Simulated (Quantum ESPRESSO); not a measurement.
# Monolayer CdCl2: surface electronic structure, part 6 of 8

Wanted: the bands by layer, the work function or ionisation potential, and valence spectra of monolayer CdCl2. Spin–orbit coupling is left out of the bands unless a step names it.

Quantum ESPRESSO 7.5; DFT, PBEsol, plane waves, ultrasoft GBRV pseudopotentials, scalar-relativistic.

So far. Step 2 (The crystal that the slab is cut from): At this level the gap is 2.90 eV on the k-mesh of the self-consistent run, which can miss the band edges.

### 7. Bands by layer (continued)

Peaks of A(k,E) at the labelled points: for each region the eleven nearest the zero at most, each over 6 % of that point's highest, and the highest may be left out; weight and spread sum the levels within three half widths or 0.3 eV, so near peaks share levels. Peaks of the spectral function, the first 40 of 46 rows:

| point | weight on | E (eV) | A (1/eV) | weight near the peak | rms spread of levels (eV) |
| --- | --- | --- | --- | --- | --- |
| M | total | -3.34 | 1.673 | 1 | 0 |
| M | total | -1.96 | 1.974 | 1 | 0 |
| M | total | -1.2 | 4.497 | 4 | 0.148 |
| M | total | 6 | 1.841 | 1 | 0 |
| M | total | 6.68 | 3.303 | 2 | 0 |
| M | top | -3.34 | 0.442 | 0.26 | 0 |
| M | top | -1.96 | 0.717 | 0.378 | 0 |
| M | top | -1 | 1.473 | 1.301 | 0.148 |
| M | top | 6 | 0.421 | 0.227 | 0 |
| M | top | 6.68 | 0.778 | 0.472 | 0 |
| M | middle | -3.34 | 0.414 | 0.255 | 0 |
| M | middle | -1.92 | 0.146 | 0.051 | 0 |
| M | middle | -1.22 | 0.742 | 0.522 | 0.104 |
| M | middle | 6 | 0.644 | 0.363 | 0 |
| M | middle | 6.68 | 0.904 | 0.541 | 0 |
| Γ | total | -2.54 | 1.678 | 1 | 0 |
| Γ | total | -0.96 | 3.566 | 3 | 0.236 |
| Γ | total | -0.46 | 2.557 | 5 | 0.43 |
| Γ | total | 0 | 3.587 | 3 | 0.217 |
| Γ | total | 3.68 | 1.632 | 1 | 0 |
| Γ | total | 5.98 | 1.661 | 1 | 0 |
| Γ | top | -2.54 | 0.43 | 0.252 | 0 |
| Γ | top | -0.96 | 1.206 | 0.966 | 0.228 |
| Γ | top | -0.44 | 0.801 | 1.732 | 0.439 |
| Γ | top | 0 | 1.34 | 1.05 | 0.205 |
| Γ | top | 3.68 | 0.34 | 0.205 | 0 |
| Γ | top | 5.98 | 0.51 | 0.31 | 0 |
| Γ | middle | -2.54 | 0.448 | 0.276 | 0 |
| Γ | middle | -0.96 | 0.365 | 0.35 | 0.248 |
| Γ | middle | -0.46 | 0.316 | 0.456 | 0.382 |
| Γ | middle | -0.02 | 0.226 | 0.257 | 0.227 |
| Γ | middle | 3.68 | 0.445 | 0.277 | 0 |
| Γ | middle | 5.98 | 0.19 | 0.117 | 0 |
| X | total | -3.44 | 1.65 | 1 | 0 |
| X | total | -1.96 | 1.752 | 1 | 0 |
| X | total | -0.66 | 4.09 | 4 | 0.277 |
| X | total | -0.1 | 2.137 | 3 | 0.258 |
| X | total | 4.9 | 1.614 | 1 | 0 |
| X | top | -3.44 | 0.183 | 0.101 | 0 |
| X | top | -1.96 | 0.593 | 0.333 | 0 |

States with weight above 0.08 nearest the zero at M of the zone, within the window kept, -3.4 to 6.8 eV (levels that the program groups as degenerate share a row):

| E (eV) | weight, total | weight, top | weight, middle |
| --- | --- | --- | --- |
| -3.35 | 1.00 | 0.26 | 0.26 |
| -1.96 | 1.00 | 0.38 | 0.05 |
| -1.24 | 2.00 | 0.53 | 0.42 |
| -1.01 | 1.00 | 0.37 | 0.07 |
| -0.90 | 1.00 | 0.40 | 0.03 |
| 5.99 | 1.00 | 0.23 | 0.36 |
| 6.69 | 2.00 | 0.47 | 0.54 |

States with weight above 0.08 nearest the zero at Γ of the zone, within the window kept, -3.4 to 6.8 eV (levels that the program groups as degenerate share a row):

| E (eV) | weight, total | weight, top | weight, middle |
| --- | --- | --- | --- |
| -2.54 | 1.00 | 0.25 | 0.28 |
| -0.96 | 2.00 | 0.68 | 0.20 |
| -0.46 | 1.00 | 0.28 | 0.15 |
| 0.00 | 2.00 | 0.77 | 0.11 |
| 3.68 | 1.00 | 0.20 | 0.28 |
| 5.99 | 1.00 | 0.31 | 0.12 |

States with weight above 0.08 nearest the zero at X of the zone, within the window kept, -3.4 to 6.8 eV (levels that the program groups as degenerate share a row):

| E (eV) | weight, total | weight, top | weight, middle |
| --- | --- | --- | --- |
| -3.45 | 1.00 | 0.10 | 0.20 |
| -1.97 | 1.00 | 0.33 | 0.18 |
| -0.82 | 1.00 | 0.46 | 0.12 |
| -0.67 | 1.00 | 0.42 | 0.09 |
| -0.56 | 1.00 | 0.74 | 0.08 |
| -0.08 | 1.00 | 0.00 | 0.04 |
| 4.89 | 1.00 | 0.25 | 0.31 |

### 8. Before relaxation: self-consistent run

The unrelaxed cell shows how much of the result comes from relaxation.

scf.in

```
&control
  calculation = 'scf'
  prefix = 'pes'
  outdir = './tmp'
  pseudo_dir = './pp'
  tprnfor = .true.
/
&system
  ibrav = 0
  nat = 3
  ntyp = 2
  ecutwfc = 40.0
  ecutrho = 200.0
  occupations = 'smearing'
  nbnd = 21
  smearing = 'fd'
  degauss = 0.00147
/
&electrons
  conv_thr = 1.8e-08
  mixing_beta = 0.3
  electron_maxstep = 120
  mixing_mode = 'local-TF'
/
ATOMIC_SPECIES
Cl 35.4500 cl_pbesol_v1.4.uspp.F.UPF
Cd 112.4140 cd_pbesol_v1.uspp.F.UPF
CELL_PARAMETERS angstrom
 4.077075690 0.000000000 0.000000000
 0.000000000 4.077075690 0.000000000
 0.000000000 0.000000000 17.874857451
ATOMIC_POSITIONS crystal
Cl 0.500000000 0.000000000 0.580416234
Cd 0.500000000 0.500000000 0.500000000
Cl 0.000000000 0.500000000 0.419583766
K_POINTS automatic
6 6 1 0 0 0
```

On the command line:

```sh
$ OMP_NUM_THREADS=1 mpirun -n 4 pw.x -nk 4 -in scf.in > scf.out
```

Log:

```text
[banner, memory and clock lines left out]
Program PWSCF v.7.5 starts

          URL

     Message from routine setup:
     using ibrav=0 with symmetry is DISCOURAGED, use correct ibrav instead

     G-vector sticks info

     bravais-lattice index     =            0
     lattice parameter (alat)  =       7.7046  a.u.
     unit-cell volume          =    2005.1032 (a.u.)^3
     number of atoms/cell      =            3
     number of atomic types    =            2
     number of electrons       =        26.00
     number of Kohn-Sham states=           21
     kinetic-energy cutoff     =      40.0000  Ry
     charge density cutoff     =     200.0000  Ry
     scf convergence threshold =      1.8E-08
     mixing beta               =       0.3000
     number of iterations used =            8  local-TF  mixing
     Exchange-correlation= SLA  PW   PSX  PSC
                           (   1   4  10   8   0   0   0)

     celldm(1)=   7.704556  celldm(2)=   0.000000  celldm(3)=   0.000000
     celldm(4)=   0.000000  celldm(5)=   0.000000  celldm(6)=   0.000000

     crystal axes: (cart. coord. in units of alat)
               a(1) = (   1.000000   0.000000   0.000000 )
               a(2) = (   0.000000   1.000000   0.000000 )
               a(3) = (   0.000000   0.000000   4.384235 )

     reciprocal axes: (cart. coord. in units 2 pi/alat)
               b(1) = (  1.000000  0.000000  0.000000 )
               b(2) = (  0.000000  1.000000  0.000000 )
               b(3) = (  0.000000  0.000000  0.228090 )

     PseudoPot. # 1 for Cl read from file:
     ./pp/cl_pbesol_v1.4.uspp.F.UPF
     Pseudo is Ultrasoft + core correction, Zval =  7.0
     Generated by new atomic code, or converted to UPF format
     Using radial grid of  909 points,  6 beta functions with:
                l(1) =   0
                l(2) =   0
                l(3) =   1
                l(4) =   1
                l(5) =   2
                l(6) =   2
     Q(r) pseudized with  8 coefficients,  rinner =    1.300   1.300   1.300
                                                       1.300   1.300

     PseudoPot. # 2 for Cd read from file:
     ./pp/cd_pbesol_v1.uspp.F.UPF
     Pseudo is Ultrasoft + core correction, Zval = 12.0
     Generated by new atomic code, or converted to UPF format
     Using radial grid of  889 points,  6 beta functions with:
                l(1) =   0
                l(2) =   0
                l(3) =   1
                l(4) =   1
                l(5) =   2
                l(6) =   2
     Q(r) pseudized with  6 coefficients,  rinner =    1.000   1.000   1.000
                                                       1.000   1.000

     atomic species   valence    mass     pseudopotential
     Cl                7.00    35.45000     Cl( 1.00)
     Cd               12.00   112.41400     Cd( 1.00)

      8 Sym. Ops. (no inversion) found

   Cartesian axes

     site n.     atom                  positions (alat units)
         1        Cl     tau(   1) = (   0.5000000   0.0000000   2.5446811  )
         2        Cd     tau(   2) = (   0.5000000   0.5000000   2.1921174  )
         3        Cl     tau(   3) = (   0.0000000   0.5000000   1.8395538  )

     number of k points=    10  Fermi-Dirac smearing, width (Ry)=  0.0015
                       cart. coord. in units 2pi/alat
        k(    1) = (   0.0000000   0.0000000   0.0000000), wk =   0.0555556
        k(    2) = (   0.0000000   0.1666667   0.0000000), wk =   0.2222222
        k(    3) = (   0.0000000   0.3333333   0.0000000), wk =   0.2222222
        k(    4) = (   0.0000000  -0.5000000   0.0000000), wk =   0.1111111
        k(    5) = (   0.1666667   0.1666667   0.0000000), wk =   0.2222222
        k(    6) = (   0.1666667   0.3333333   0.0000000), wk =   0.4444444
        k(    7) = (   0.1666667  -0.5000000   0.0000000), wk =   0.2222222
        k(    8) = (   0.3333333   0.3333333   0.0000000), wk =   0.2222222
        k(    9) = (   0.3333333  -0.5000000   0.0000000), wk =   0.2222222
        k(   10) = (  -0.5000000  -0.5000000   0.0000000), wk =   0.0555556

     Dense  grid:    95989 G-vectors     FFT dimensions: (  36,  36, 160)

     Smooth grid:    68533 G-vectors     FFT dimensions: (  32,  32, 144)

     Check: negative core charge=   -0.000001

     Initial potential from superposition of free atoms

     starting charge      25.4999, renormalised to      26.0000

     negative rho (up, down):  5.301E-02 0.000E+00
     Starting wfcs are   17 randomized atomic wfcs +    4 random wfcs

     per-process dynamical memory:    67.9 Mb

     Self-consistent Calculation

     iteration #  1     ecut=    40.00 Ry     beta= 0.30
     Davidson diagonalization with overlap
     ethr =  1.00E-02,  avg # of iterations =  8.2

     Threshold (ethr) on eigenvalues was too large:
     Diagonalizing with lowered threshold

     Davidson diagonalization with overlap
     ethr =  1.95E-04,  avg # of iterations =  5.9

     negative rho (up, down):  5.251E-02 0.000E+00

     total energy              =    -181.11932600 Ry
     estimated scf accuracy    <       0.05184012 Ry

     iteration #  2     ecut=    40.00 Ry     beta= 0.30
     Davidson diagonalization with overlap
     ethr =  1.99E-04,  avg # of iterations =  1.0

     negative rho (up, down):  5.152E-02 0.000E+00

     total energy              =    -181.10385030 Ry
     estimated scf accuracy    <       0.03368711 Ry

     iteration #  3     ecut=    40.00 Ry     beta= 0.30
     Davidson diagonalization with overlap
     ethr =  1.30E-04,  avg # of iterations =  2.0

     negative rho (up, down):  5.216E-02 0.000E+00

     total energy              =    -181.10878090 Ry
     estimated scf accuracy    <       0.00160932 Ry

     iteration #  4     ecut=    40.00 Ry     beta= 0.30
     Davidson diagonalization with overlap
     ethr =  6.19E-06,  avg # of iterations =  7.7

     negative rho (up, down):  5.425E-02 0.000E+00

     total energy              =    -181.10858703 Ry
     estimated scf accuracy    <       0.00080416 Ry

     iteration #  5     ecut=    40.00 Ry     beta= 0.30
     Davidson diagonalization with overlap
     ethr =  3.09E-06,  avg # of iterations =  3.3

     negative rho (up, down):  5.425E-02 0.000E+00

     total energy              =    -181.10868527 Ry
     estimated scf accuracy    <       0.00012213 Ry

     iteration #  6     ecut=    40.00 Ry     beta= 0.30
     Davidson diagonalization with overlap
     ethr =  4.70E-07,  avg # of iterations =  4.6

     negative rho (up, down):  5.424E-02 0.000E+00

     total energy              =    -181.10868391 Ry
     estimated scf accuracy    <       0.00007673 Ry

     iteration #  7     ecut=    40.00 Ry     beta= 0.30
     Davidson diagonalization with overlap
     ethr =  2.95E-07,  avg # of iterations =  2.6

     negative rho (up, down):  5.410E-02 0.000E+00

     total energy              =    -181.10868836 Ry
     estimated scf accuracy    <       0.00002319 Ry

     iteration #  8     ecut=    40.00 Ry     beta= 0.30
     Davidson diagonalization with overlap
     ethr =  8.92E-08,  avg # of iterations =  1.5

     negative rho (up, down):  5.198E-02 0.000E+00

     total energy              =    -181.10865501 Ry
     estimated scf accuracy    <       0.00001586 Ry

     iteration #  9     ecut=    40.00 Ry     beta= 0.30
     Davidson diagonalization with overlap
     ethr =  6.10E-08,  avg # of iterations =  7.0

     negative rho (up, down):  5.192E-02 0.000E+00

     total energy              =    -181.10865735 Ry
     estimated scf accuracy    <       0.00000437 Ry

     iteration # 10     ecut=    40.00 Ry     beta= 0.30
     Davidson diagonalization with overlap
     ethr =  1.68E-08,  avg # of iterations =  1.0

     negative rho (up, down):  5.119E-02 0.000E+00

     total energy              =    -181.10865355 Ry
     estimated scf accuracy    <       0.00000289 Ry

     iteration # 11     ecut=    40.00 Ry     beta= 0.30
     Davidson diagonalization with overlap
     ethr =  1.11E-08,  avg # of iterations =  4.0

     negative rho (up, down):  5.114E-02 0.000E+00

     total energy              =    -181.10865426 Ry
     estimated scf accuracy    <       0.00000038 Ry

     iteration # 12     ecut=    40.00 Ry     beta= 0.30
     Davidson diagonalization with overlap
     ethr =  1.47E-09,  avg # of iterations =  2.6

     negative rho (up, down):  5.106E-02 0.000E+00

     total energy              =    -181.10865428 Ry
     estimated scf accuracy    <       0.00000014 Ry

     iteration # 13     ecut=    40.00 Ry     beta= 0.30
     Davidson diagonalization with overlap
     ethr =  5.47E-10,  avg # of iterations =  2.4

     negative rho (up, down):  5.105E-02 0.000E+00

     total energy              =    -181.10865434 Ry
     estimated scf accuracy    <       0.00000002 Ry

     iteration # 14     ecut=    40.00 Ry     beta= 0.30
     Davidson diagonalization with overlap
     ethr =  7.98E-11,  avg # of iterations =  4.1

     negative rho (up, down):  5.103E-02 0.000E+00

     End of self-consistent calculation

          k = 0.0000 0.0000 0.0000 (  8549 PWs)   bands (ev):

   -18.3146 -18.1074 -11.6200 -11.6200 -11.3571 -11.3373 -11.1482  -7.3380
    -6.1963  -6.1963  -5.4475  -5.1968  -5.1968  -1.5800   0.7146   2.2465
     2.5341   3.1161   3.8687   4.3718   4.5428

          k = 0.0000 0.1667 0.0000 (  8543 PWs)   bands (ev):

   -18.2809 -18.1015 -11.6153 -11.5877 -11.3331 -11.2727 -11.1697  -7.5033
    -6.5008  -6.1211  -5.5056  -5.3729  -5.2059  -1.2149   1.2164   2.4292
     2.6830   3.1139   3.7909   4.4648   4.4893

          k = 0.0000 0.3333 0.0000 (  8562 PWs)   bands (ev):

   -18.2044 -18.0981 -11.6058 -11.5053 -11.2538 -11.2121 -11.1564  -8.0613
    -6.7818  -5.9582  -5.7351  -5.5359  -5.2357  -0.6804   2.1013   2.6203
     3.2067   3.5750   4.1003   4.2494   4.8870

          k = 0.0000-0.5000 0.0000 (  8596 PWs)   bands (ev):

   -18.1488 -18.1134 -11.6009 -11.4647 -11.2329 -11.1539 -11.1326  -8.3988
    -6.8626  -5.8665  -5.7433  -5.6846  -5.2602  -0.4899   2.3088   3.1581
     3.8900   3.9462   4.1184   4.5127   4.5526

          k = 0.1667 0.1667 0.0000 (  8547 PWs)   bands (ev):

   -18.2491 -18.0943 -11.6034 -11.5481 -11.3055 -11.2297 -11.1928  -7.6051
    -6.5348  -6.3409  -5.5828  -5.4189  -5.3442  -0.8246   1.7138   2.5706
     2.8319   3.0996   3.8533   3.9664   4.8831

          k = 0.1667 0.3333 0.0000 (  8569 PWs)   bands (ev):

   -18.1775 -18.0868 -11.5759 -11.4552 -11.2539 -11.2228 -11.1381  -8.0583
    -6.7395  -6.2949  -5.8015  -5.5998  -5.3979  -0.2505   2.3247   2.7331
     3.1540   3.5915   3.9873   4.3589   5.0063

          k = 0.1667-0.5000 0.0000 (  8560 PWs)   bands (ev):

   -18.1255 -18.0990 -11.5650 -11.4053 -11.2679 -11.1458 -11.1202  -8.3711
    -6.7523  -6.2921  -5.8201  -5.7181  -5.4309  -0.0443   2.2910   2.8516
     3.8731   3.9197   4.3870   4.7078   4.8301

          k = 0.3333 0.3333 0.0000 (  8557 PWs)   bands (ev):

   -18.1193 -18.0682 -11.4987 -11.3560 -11.2973 -11.1842 -11.1013  -8.2216
    -6.8680  -6.4060  -6.0405  -5.7608  -5.6052   0.3613   2.1322   2.2889
     3.7923   4.1461   4.6349   4.8329   5.3258

          k = 0.3333-0.5000 0.0000 (  8558 PWs)   bands (ev):

   -18.0788 -18.0699 -11.4624 -11.3282 -11.2921 -11.1225 -11.1042  -8.4275
    -6.8093  -6.4861  -6.0778  -5.8646  -5.7043   0.5751   1.9473   2.0264
     4.3247   4.8241   5.1885   5.2710   5.5477

          k =-0.5000-0.5000 0.0000 (  8572 PWs)   bands (ev):

   -18.0552 -18.0552 -11.3998 -11.3562 -11.2362 -11.0980 -11.0980  -8.5603
    -6.8641  -6.2847  -6.2847  -6.0163  -5.8165   0.7824   1.7190   1.7190
     4.5511   5.7593   5.8619   6.1034   6.1056

     the Fermi energy is    -3.0020 ev

!    total energy              =    -181.10865438 Ry
     estimated scf accuracy    <          5.9E-09 Ry
     smearing contrib. (-TS)   =       0.00000000 Ry
     internal energy E=F+TS    =    -181.10865438 Ry

     The total energy is F=E-TS. E is the sum of the following terms:
     one-electron contribution =    -543.16360486 Ry
     hartree contribution      =     280.41723324 Ry
     xc contribution           =     -57.70392354 Ry
     ewald contribution        =     139.34164079 Ry

     convergence has been achieved in  14 iterations

     negative rho (up, down):  5.103E-02 0.000E+00

     Forces acting on atoms (cartesian axes, Ry/au):

     atom    1 type  1   force =     0.00000000    0.00000000   -0.00448427
     atom    2 type  2   force =     0.00000000    0.00000000    0.00000000
     atom    3 type  1   force =     0.00000000    0.00000000    0.00448427

     Total force =     0.006342     Total SCF correction =     0.000216

     XML data file, charge density, pseudopotentials, collected wavefunctions

                                        0.00s GPU  (     211 calls)
```

Elapsed: 25 s, on 4 MPI ranks of Arm Neoverse V1, shared host.

This step gave:

```
free energy       : -2464.1088 eV
Fermi energy      : -3.002 eV
gap on the k-mesh : 3.617 eV
```

### 9. Before relaxation: planar potential

pp.x writes the bare plus Hartree potential and average.x takes its planar mean, whose flat part in the vacuum is the vacuum level.

pp.in

```
&inputpp
  prefix = 'pes'
  outdir = './tmp'
  filplot = 'v.dat'
  plot_num = 11
/
```

average.in

```
1
v.dat
1.0
400
3
3.779
```

On the command line:

```sh
$ OMP_NUM_THREADS=1 pp.x -in pp.in > pp.out
$ OMP_NUM_THREADS=1 average.x < average.in > average.out
```

Log:

```text
[banner, memory and clock lines left out]
Program POST-PROC v.7.5 starts

          URL

     ./tmp/pes.save/

     IMPORTANT: XC functional enforced from input :
     Exchange-correlation= PBESOL
                           (   1   4  10   8   0   0   0)
     Any further DFT definition will be discarded
     Please, verify this is what you really want

     G-vector sticks info

     Check: negative core charge=   -0.000001

     negative rho (up, down):  5.103E-02 0.000E+00

     Calling punch_plot, plot_num =  11
     Writing data to file  v.dat
     Message from routine chdens:
     namelist plot not found or invalid, exiting
```

Elapsed: 2.3 s, on 1 MPI rank.

This step gave:

| Quantity | Value |
| --- | --- |
| ionisation potential, upper face | 7.928 eV |
| upper vacuum level less the lowest empty level (Kohn–Sham affinity) | 4.311 eV |
| ionisation potential, lower face | 7.928 eV |

From the valence-band maximum. The planar mean, electrostatic potential by z:

z (Å), planar mean, electrostatic potential (eV) and a bar from the least value:
```
        0       7.93 ##############################
        1       7.93 ##############################
        2       7.93 ##############################
        3       7.93 ##############################
        4       7.93 ##############################
        5       7.92 ##############################
        6       7.76 #############################
        7       2.88 ##############
        8       0.18 ######
        9      -1.80 
       10      -1.07 ##
       11       4.58 ####################
       12       7.82 ##############################
       13       7.92 ##############################
       14       7.93 ##############################
       15       7.93 ##############################
       16       7.93 ##############################
       17       7.93 ##############################
```

[end of part 6 of 8]

[Logs are printed without paths, hosts, clocks, repeated set-up lines and the standing remarks that a program may print on its own settings, such as how far it seeks lower states.]

[Hosts, paths, dates, database ids (printed as entryN), source tags and the programs' standing remarks are cut or masked in the printed files.]

[Maps of the electrostatic potential energy from the unnamed code leave out the sawtooth potential of an applied field or a dipole correction, so their vacuum need not be flat; work functions include it.]
